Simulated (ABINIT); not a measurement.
An input for ABINIT 10.8.3 (FeS2 (Marcasite)):

```
acell 3*1.0 Angstrom
rprim 
  4.440000000000 0.000000000000 0.000000000000
  0.000000000000 5.390000000000 0.000000000000
  0.000000000000 0.000000000000 3.370000000000
ntypat 2
znucl 26 16
natom 6
typat 1 1 2 2 2 2
xred 
  0.000000000000 0.000000000000 0.000000000000
  0.500000000000 0.500000000000 0.500000000000
  0.203000000000 0.375000000000 0.000000000000
  0.297000000000 0.875000000000 0.500000000000
  0.797000000000 0.625000000000 0.000000000000
  0.703000000000 0.125000000000 0.500000000000
pp_dirpath "pseudos"
pseudos "Fe.upf, S.upf"
ecut 41
ngkpt 4 2 4
nshiftk 1
shiftk 0 0 0
kptopt 1
chksymbreak 0
istwfk *1
occopt 1
irdwfk 1
optdriver 3
nband 85
ecuteps 3.8
inclvkb 2
awtr 1
symchi 1
irdqps 1
gwcalctyp 10
nqptdm 17
qptdm 
  0.2500000000 0.0000000000 0.0000000000
  0.5000000000 0.0000000000 0.0000000000
  0.0000000000 0.5000000000 0.0000000000
  0.2500000000 0.5000000000 0.0000000000
  0.5000000000 0.5000000000 0.0000000000
  0.0000000000 0.0000000000 0.2500000000
  0.2500000000 0.0000000000 0.2500000000
  0.5000000000 0.0000000000 0.2500000000
  0.0000000000 0.5000000000 0.2500000000
  0.2500000000 0.5000000000 0.2500000000
  0.5000000000 0.5000000000 0.2500000000
  0.0000000000 0.0000000000 0.5000000000
  0.2500000000 0.0000000000 0.5000000000
  0.5000000000 0.0000000000 0.5000000000
  0.0000000000 0.5000000000 0.5000000000
  0.2500000000 0.5000000000 0.5000000000
  0.5000000000 0.5000000000 0.5000000000
indata_prefix "in"
outdata_prefix "out"
tmpdata_prefix "tmp"
```

The database entry behind the starting cell differs from later determinations by our own check (an axis about 0.6 % short against later determinations), so it need not match the best structure at ambient conditions.

```sh
OMP_NUM_THREADS=1 mpirun -n 4 abinit run.abi > log; mrgscr < mrgscr.stdin
```

Estimate wall time and host memory on 4 MPI ranks of Arm Neoverse V1, shared host.

It took 90 s; on shared hardware allow 45 s to 3 min. Peak host memory was 2 GiB.

[Paths, hosts, dates, memory and timing lines, banners, echoed tables and standing remarks are left out of the program output.]

[Logs are printed without paths, hosts, clocks, repeated set-up lines and the standing remarks that a program may print on its own settings, such as how far it seeks lower states.]

[Runs of the session that timed out or met a known fault of the program may be left out.]

[Hosts, paths, dates, database ids (printed as entryN), source tags and the programs' standing remarks are cut or masked in the printed files.]

[G0W0 gaps are taken among the corrected bands and points alone; a level outside them can change the order at an edge.]

[Where the unnamed code stands beside ABINIT at settings called matched, ABINIT's density can come from a denser mesh and the files from another edition; pairs whose starting gaps differed by over 0.03 eV were left out, so agreement reads better than it is.]
